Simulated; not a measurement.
# Mg on the Cd site in CdTe: levels by LDA and G0W0

Where do the states of Mg on the Cd site in CdTe lie, and how far does G0W0 move them?

Method: LDA, HSE06 and G0W0 in a supercell, plane waves, PAW.

Most raw output is cut from this account.

The database entry behind the starting cell differs from later determinations by our own check (an axis about 1.1 % short against later determinations), so it need not match the best structure at ambient conditions.

## Step 1: Starting point

The cell holds 32 atoms: 1 Mg, 15 Cd and 16 Te. Its edges and angles: a = 11.102 Å, b = 11.102 Å, c = 11.102 Å, α = 109.5°, β = 109.5°, γ = 109.5°. It derives from CdTe. Nearest the centre at fractional (0.000, 0.000, 0.000): Mg1 at 0.00 Å, Te20 at 2.76 Å, Te17 at 2.76 Å, Te22 at 2.76 Å, Te29 at 2.76 Å, Cd10 at 4.53 Å, Cd12 at 4.53 Å, Cd8 at 4.53 Å.

The structure was relaxed with LDA (ions only). The runs that relaxed it are not among those shown. Spin-orbit coupling is left out unless a step names it. The default PAW set here is soft_2. Its files were made with PBE.

## Step 2: The perfect supercell: LDA

This step: DFT, LDA, plane waves, PAW.

Input file input.yaml:

```yaml
crystal:
  lattice:
    - [-6.41, 6.41, -6.41]
    - [6.41, 6.41, 6.41]
    - [6.41, -6.41, -6.41]
  atoms:
    - { symbol: Cd, position: [0.0, 0.0, 0.0] }
    - { symbol: Cd, position: [0.25, 0.5, 0.25] }
    - { symbol: Cd, position: [0.5, 0.0, 0.5] }
    - { symbol: Cd, position: [0.75, 0.5, 0.75] }
    - { symbol: Cd, position: [0.75, 0.25, 0.0] }
    - { symbol: Cd, position: [0.0, 0.75, 0.25] }
    - { symbol: Cd, position: [0.25, 0.25, 0.5] }
    - { symbol: Cd, position: [0.5, 0.75, 0.75] }
[... 20 atom lines left out ...]
    - { symbol: Te, position: [0.25, 0.0, 0.0] }
    - { symbol: Te, position: [0.5, 0.5, 0.25] }
    - { symbol: Te, position: [0.75, 0.0, 0.5] }
    - { symbol: Te, position: [0.0, 0.5, 0.75] }
kpoints:
  mp_grid: { grid: [2, 2, 2] }
hamiltonian:
  xc: lda
scf:
  occupations: { method: fixed }
  n_extra_bands: 11
output:
  eigenvalues: true
```

Launch:

```
$ dft run input.yaml --threads 3 --pin off --max-ram 92160MiB --backend cuda --events-out ev --progress --plain --runs-dir out --devices 1 --max-vram 13GiB  # rebuilt from the run's record
```

It took 3.2 s on 1 × NVIDIA H100 80GB HBM3 (shared by 6 runs) with 3 threads of AMD EPYC 7R13 (Zen 3), shared host; peak memory 1.1 GiB; 4.8 s of CPU time.

Numbers from this step:

```yaml
gap: 0.6101 eV
valence_top_at: k = Γ
conduction_bottom_at: k = Γ
least_direct_gap: 0.6101 eV
```

In a supercell the zone is folded, so edges from different points of the primitive zone can meet at one k.

## Step 3: The perfect supercell: G0W0

Now the one-shot GW correction: screening in the RPA, then the self-energy of the levels asked for.

This step: G0W0 on LDA, plane waves, PAW.

input.yaml, as its differences from that of step 2:

```diff
@@ -44,4 +44,6 @@
   occupations: { method: fixed }
-  n_extra_bands: 11
-output:
-  eigenvalues: true
+gw:
+  n_empty_bands: 1253
+  ecut_chi: 98.0
+  qp_bands: [v5, c5]
+  screening: { model: contour_deformation }
```

It took 84 s on 1 × NVIDIA H100 80GB HBM3 (shared by 6 runs) with 3 threads; peak memory 6.2 GiB; 2 min of CPU time.

Numbers from this step:

```
bands summed                                 : 1541
RPA ε∞ on this mesh (eigenvalues)            : 24.81, 24.81, 24.81
plane waves in the screening matrix          : 2315
G0W0 gap on the mesh                         : 1.290 eV
k of the valence top                         : 0, 0, 0
k of the conduction bottom                   : 0, 0, 0
starting gap on the mesh                     : 0.6101 eV
least direct G0W0 gap on the computed points : 1.290 eV
```

The gap on the mesh goes from 0.61 eV to 1.29 eV, a correction of +0.68 eV. Between the two edge states, bare exchange in place of the xc potential would open the gap by 5.81 eV, and correlation takes back 5.13 eV.

## Step 4: The perfect supercell: HSE06

HSE06 mixes in a quarter of exact exchange at short range. Exchange couples all pairs of k points, which makes a full band path dear, so levels are read on the mesh and at chosen points.

This step: DFT, HSE06, plane waves, PAW.

input.yaml, as its differences from that of step 3:

```diff
@@ -41,9 +41,7 @@
 hamiltonian:
-  xc: lda
+  xc: hse06
 scf:
   occupations: { method: fixed }
-gw:
-  n_empty_bands: 1253
-  ecut_chi: 98.0
-  qp_bands: [v5, c5]
-  screening: { model: contour_deformation }
+  n_extra_bands: 7
+output:
+  eigenvalues: true
```

Run time: 45 s. Hardware: 1 × NVIDIA H100 80GB HBM3 (shared by 6 runs) with 3 threads; peak memory 3 GiB.

This step gave:

- gap: 1.749 eV
- valence top at: k = Γ
- conduction bottom at: k = Γ
- least direct gap: 1.749 eV

The gap stands +1.14 eV against LDA.

## Step 5: Is the closed shell lowest? The triplet at this geometry

This step: DFT, LDA, plane waves, PAW.

Input file input.yaml:

```yaml
crystal:
  lattice:
    - [-6.41, 6.41, -6.41]
    - [6.41, 6.41, 6.41]
    - [6.41, -6.41, -6.41]
  atoms:
    - { symbol: Mg, position: [0.0, 0.0, 0.0] }
    - { symbol: Cd, position: [0.24957787, 0.4996680577, 0.24957787] }
    - { symbol: Cd, position: [0.5, 0.0, 0.5] }
    - { symbol: Cd, position: [0.7499098123, 0.5003319423, 0.7499098123] }
    - { symbol: Cd, position: [0.75042213, 0.2500901877, 0.0] }
    - { symbol: Cd, position: [0.0, 0.75042213, 0.2500901877] }
    - { symbol: Cd, position: [0.24957787, 0.24957787, 0.4996680577] }
    - { symbol: Cd, position: [0.5003319423, 0.7499098123, 0.7499098123] }
[... 20 atom lines left out ...]
    - { symbol: Te, position: [0.2483546636, 0.0, 0.0] }
    - { symbol: Te, position: [0.5000481446, 0.5000481446, 0.2501431223] }
    - { symbol: Te, position: [0.7500949777, 0.0, 0.4999518554] }
    - { symbol: Te, position: [0.0, 0.4999518554, 0.7500949777] }
kpoints:
  mp_grid: { grid: [2, 2, 2] }
hamiltonian:
  xc: lda
scf:
  occupations: { method: fermi_dirac, width: 0.01 }
  n_extra_bands: 14
output:
  eigenvalues: true
magnetization:
  spin_polarized: true
  initial_magnetization: 2.0
  spin_locking: { lock_magnetization: hard }
```

The job ended after 8.3 s (1 × NVIDIA H100 80GB HBM3 (shared by 6 runs) with 3 threads; peak memory 1.2 GiB; 8.9 s of CPU time).

## Step 6: The defect cell: LDA

input.yaml, as its differences from that of step 5:

```diff
@@ -43,9 +43,17 @@
 scf:
-  occupations: { method: fermi_dirac, width: 0.01 }
-  n_extra_bands: 14
+  occupations: { method: fixed }
+  n_extra_bands: 11
 output:
   eigenvalues: true
-magnetization:
-  spin_polarized: true
-  initial_magnetization: 2.0
-  spin_locking: { lock_magnetization: hard }
+  band_densities:
+    - { bands: [v5, v5] }
+    - { bands: [v4, v4] }
+    - { bands: [v3, v3] }
+    - { bands: [v2, v2] }
+    - { bands: [v1, v1] }
+    - { bands: [c1, c1] }
+    - { bands: [c2, c2] }
+    - { bands: [c3, c3] }
+    - { bands: [c4, c4] }
+    - { bands: [c5, c5] }
+  volumetric_format: npy
```

It took 7.1 s on 1 × NVIDIA H100 80GB HBM3 (shared by 6 runs) with 3 threads; peak memory 1.5 GiB.

Numbers from this step:

- highest filled to lowest empty level: 0.7119 eV
- highest filled level at: k = Γ
- lowest empty level at: k = Γ
- least direct gap: 0.7119 eV

Levels on the run's own zero; densities are means over the k mesh. Frontier bands, by row:

| band | lowest (eV) | highest (eV) | share of its density within 3 A of the centre | share of the cell's volume | participation ratio |
| --- | --- | --- | --- | --- | --- |
| v5 | 6.455 | 6.607 | 0.1349 | 0.1072 | 0.4026 |
| v4 | 6.568 | 6.607 | 0.1121 | 0.1072 | 0.4197 |
| v3 | 6.613 | 7.409 | 0.0891 | 0.1072 | 0.4149 |
| v2 | 6.624 | 7.409 | 0.1499 | 0.1072 | 0.3511 |
| v1 | 6.624 | 7.409 | 0.0709 | 0.1072 | 0.3385 |
| c1 | 8.121 | 9.655 | 0.0663 | 0.1072 | 0.5387 |
| c2 | 9.119 | 9.813 | 0.1032 | 0.1072 | 0.6336 |
| c3 | 9.119 | 9.921 | 0.084 | 0.1072 | 0.6644 |
| c4 | 9.289 | 9.932 | 0.0847 | 0.1072 | 0.6859 |
| c5 | 9.938 | 10.26 | 0.0769 | 0.1072 | 0.5987 |

Band density in the ac plane at fractional y = 0.000, through the centre, with atoms of Mg and Cd and Te within 0.45 Å of it.

Ten steps, logarithmic in the rise over the least value, from '0' (0.00 × 1e-2 Å⁻³) to '9' (1.18 × 1e-2 Å⁻³), each cell a mean:
```
5456777877642000011221001244435
4456899998742100133432102345543
4456789987643322356653212345554
3334667665555554678764212344443
1123456774467875689864101233322
0013468998478977789863100111110
0124556897579977688642111222110
1234544675578875666432234544321
2234555554467765543224567776432
1123444322244554320246789986531
0012222100123434542357888876420
0000110000123347743455677553200
0001100001222366534567777653100
0123321011221243344678998753210
3456542112221123334578988654333
6788753112222222123466665555566
6899753111222211002345676457887
8899752000111100012457999668997
7898642112221100023566898579987
7876543445543200124554566578987
7765555677765310123455554467887
6555568999875310112344432345666
4445678888874200001232211234554
6446777886653100001121000234435
```
Columns run along a (11.1 Å), rows up along c (11.1 Å). Atoms in or near the plane, at fractional coordinates: Mg at (0.00, 0.00), Cd at (0.50, 0.50), Cd at (0.75, 0.25), Cd at (0.25, 0.75), Te at (0.00, 0.25), Te at (0.50, 0.75), Te at (0.25, 0.00), Te at (0.75, 0.50).

Band density in the ac plane at fractional y = 0.000, through the centre, with atoms of Mg and Cd and Te within 0.45 Å of it.

Ten steps, logarithmic in the rise over the least value, from '0' (0.00 × 1e-2 Å⁻³) to '9' (1.15 × 1e-2 Å⁻³), each cell a mean:
```
3356887788875311233321100011122
1356899999764212455543211112221
1246789987653235777764211112221
0134566655544457899864211111111
0023345774455667899864211111110
0012357997467877788753211111100
0123447997579987666542212222210
1234445665689998765433334555432
2344555554578998765444467776542
2334444333456665555555679998643
2222222111234467644566678998642
1111000000134689864687777887531
1122110001245468865799876664211
3444321112345446646899987542223
6676542112344444345789986543445
8888753122334432224567655555678
7899753112232221013455676357888
8798742111211100012457899658987
7887531112221100013566898568987
8876312344443210024554565468988
7753235677765320124554433467888
6532467899876421123444322345666
3235688888986421123333211123344
3146787887876421122221100001123
```
Columns run along a (11.1 Å), rows up along c (11.1 Å). Atoms in or near the plane, at fractional coordinates: Mg at (0.00, 0.00), Cd at (0.50, 0.50), Cd at (0.75, 0.25), Cd at (0.25, 0.75), Te at (0.00, 0.25), Te at (0.50, 0.75), Te at (0.25, 0.00), Te at (0.75, 0.50).

The triplet lies +1.89 eV from this closed shell.

## Step 7: The defect cell: G0W0, 2×2×2 mesh, 1253 empty bands, screening to 98 eV

This step: G0W0 on LDA, plane waves, PAW.

input.yaml, as its differences from that of step 6:

```diff
@@ -44,16 +44,6 @@
   occupations: { method: fixed }
-  n_extra_bands: 11
-output:
-  eigenvalues: true
-  band_densities:
-    - { bands: [v5, v5] }
-    - { bands: [v4, v4] }
-    - { bands: [v3, v3] }
-    - { bands: [v2, v2] }
-    - { bands: [v1, v1] }
-    - { bands: [c1, c1] }
-    - { bands: [c2, c2] }
-    - { bands: [c3, c3] }
-    - { bands: [c4, c4] }
-    - { bands: [c5, c5] }
-  volumetric_format: npy
+gw:
+  n_empty_bands: 1253
+  ecut_chi: 98.0
+  qp_bands: [v5, c5]
+  screening: { model: contour_deformation }
```

Wall time 85 s (1 × NVIDIA H100 80GB HBM3 (shared by 6 runs) with 3 threads); peak memory 5.8 GiB.

This step gave:

```
bands summed                                 : 1536
RPA ε∞ on this mesh (eigenvalues)            : 18.20, 18.20, 18.20
plane waves in the screening matrix          : 2315
q-points in the mesh                         : 8
G0W0, highest filled to lowest empty level   : 1.411 eV
k of the highest filled level                : 0, 0, 0
k of the lowest empty level                  : 0, 0, 0
the same at the start                        : 0.7119 eV
Z of the highest filled level                : 0.7352
Z of the lowest empty level                  : 0.7577
least direct G0W0 gap on the computed points : 1.411 eV
```

The gap on the mesh goes from 0.71 eV to 1.41 eV, a correction of +0.70 eV. Between the two edge states, bare exchange in place of the xc potential would open the gap by 5.82 eV, and correlation takes back 5.12 eV.

Limits: finite bands, cutoff and mesh; no spin-orbit coupling; coarse k mesh. v1 is the top filled band, c1 the lowest empty one. The levels before and after the correction (eV, zero at the valence-band top of each column):

|  | conduction bottom | valence top |
| --- | --- | --- |
| Kohn-Sham | 0.71 | 0.00 |
| G0W0 | 1.41 | 0.00 |

|  | level | occupation | energy (eV) |
| --- | --- | --- | --- |
| Kohn-Sham | Γ v5-v4 | 2 | -0.809 |
| Kohn-Sham | Γ v3-v1 | 2 | 0.000 |
| Kohn-Sham | Γ c1 | 0 | 0.712 |
| Kohn-Sham | Γ c2-c4 | 0 | 2.404 |
| Kohn-Sham | Γ c5 | 0 | 2.528 |
| G0W0 | Γ v5-v4 | 2 | -0.886 |
| G0W0 | Γ v3-v1 | 2 | 0.000 |
| G0W0 | Γ c1 | 0 | 1.411 |
| G0W0 | Γ c2-c4 | 0 | 2.791 |
| G0W0 | Γ c5 | 0 | 3.085 |

## Step 8: The defect cell: HSE06

This step: DFT, HSE06, plane waves, PAW.

input.yaml, as its differences from that of step 7:

```diff
@@ -41,9 +41,7 @@
 hamiltonian:
-  xc: lda
+  xc: hse06
 scf:
   occupations: { method: fixed }
-gw:
-  n_empty_bands: 1253
-  ecut_chi: 98.0
-  qp_bands: [v5, c5]
-  screening: { model: contour_deformation }
+  n_extra_bands: 7
+output:
+  eigenvalues: true
```

Elapsed: 33 s, on 1 × NVIDIA H100 80GB HBM3 (shared by 6 runs) with 3 threads; peak memory 3.3 GiB.

Numbers from this step:

```
highest filled to lowest empty level : 1.845 eV
highest filled level at              : k = Γ
lowest empty level at                : k = Γ
least direct gap                     : 1.845 eV
exact-exchange fraction              : 0.25
```

The gap stands +1.13 eV against LDA.

## Step 9: Levels and corrections

Bands near the gap of the defect cell: share of density within 3 Å of the centre, width over the mesh, and mean G0W0 correction less that of v1. Within a degenerate set only the sum of the shares has meaning.

```csv
band,share near centre,LDA width (eV),mean correction (eV),Z
v5,0.13,0.15,−0.06,0.73
v4,0.11,0.04,−0.05,0.73
v3,0.09,0.80,−0.02,0.73
v2,0.15,0.79,−0.01,0.73
v1,0.07,0.79,+0.00,0.73
c1,0.07,1.53,+0.70,0.75
c2,0.10,0.69,+0.60,0.75
c3,0.08,0.80,+0.59,0.75
c4,0.08,0.64,+0.59,0.75
c5,0.08,0.32,+0.65,0.75
```

```
level  gap, perfect (eV)  highest filled to lowest empty, defect cell (eV)
  LDA               0.61                                              0.71
HSE06               1.75                                              1.85
 G0W0               1.29                                              1.41
```

## Step 10: What came out

```json
{
  "LDA, defect cell": "0.71 eV",
  "HSE06, defect cell": "1.85 eV",
  "G0W0, defect cell": "1.41 eV",
  "G0W0, perfect cell": "1.29 eV",
  "supercell": "32 atoms, 2×2×2 mesh",
  "known limits": "not at the basis limit; no spin-orbit coupling; coarse k mesh"
}
```

**Reading.** No band shown gathers strongly near the centre, so the defect puts no clear level into the gap. G0W0 opens the host gap by +0.68 eV and the separation of highest filled and lowest empty level in the defect cell by +0.70 eV. Levels are vertical, at one geometry; charge transition levels would need relaxation in each state. The 2×2×2 mesh is coarse for this cell (its supercell is 22 Å along the shortest edge). The RPA ε∞ on it, from the LDA start, is 18.20; such meshes misread the long-range screening, most where the gap is narrow. The many-body steps are scalar-relativistic: spin-orbit coupling is not in them.

[Paths, hosts, dates, memory and timing lines, banners, echoed tables and standing remarks are left out of the program output.]

[Logs are printed without paths, hosts, clocks, repeated set-up lines and the standing remarks that a program may print on its own settings, such as how far it seeks lower states.]

[Runs of the session that timed out or met a known fault of the program may be left out.]

[Cells called generated may have been cut or substituted from an entry of the Crystallography Open Database or the Materials Project.]

[Hosts, paths, dates, database ids (printed as entryN), source tags and the programs' standing remarks are cut or masked in the printed files.]
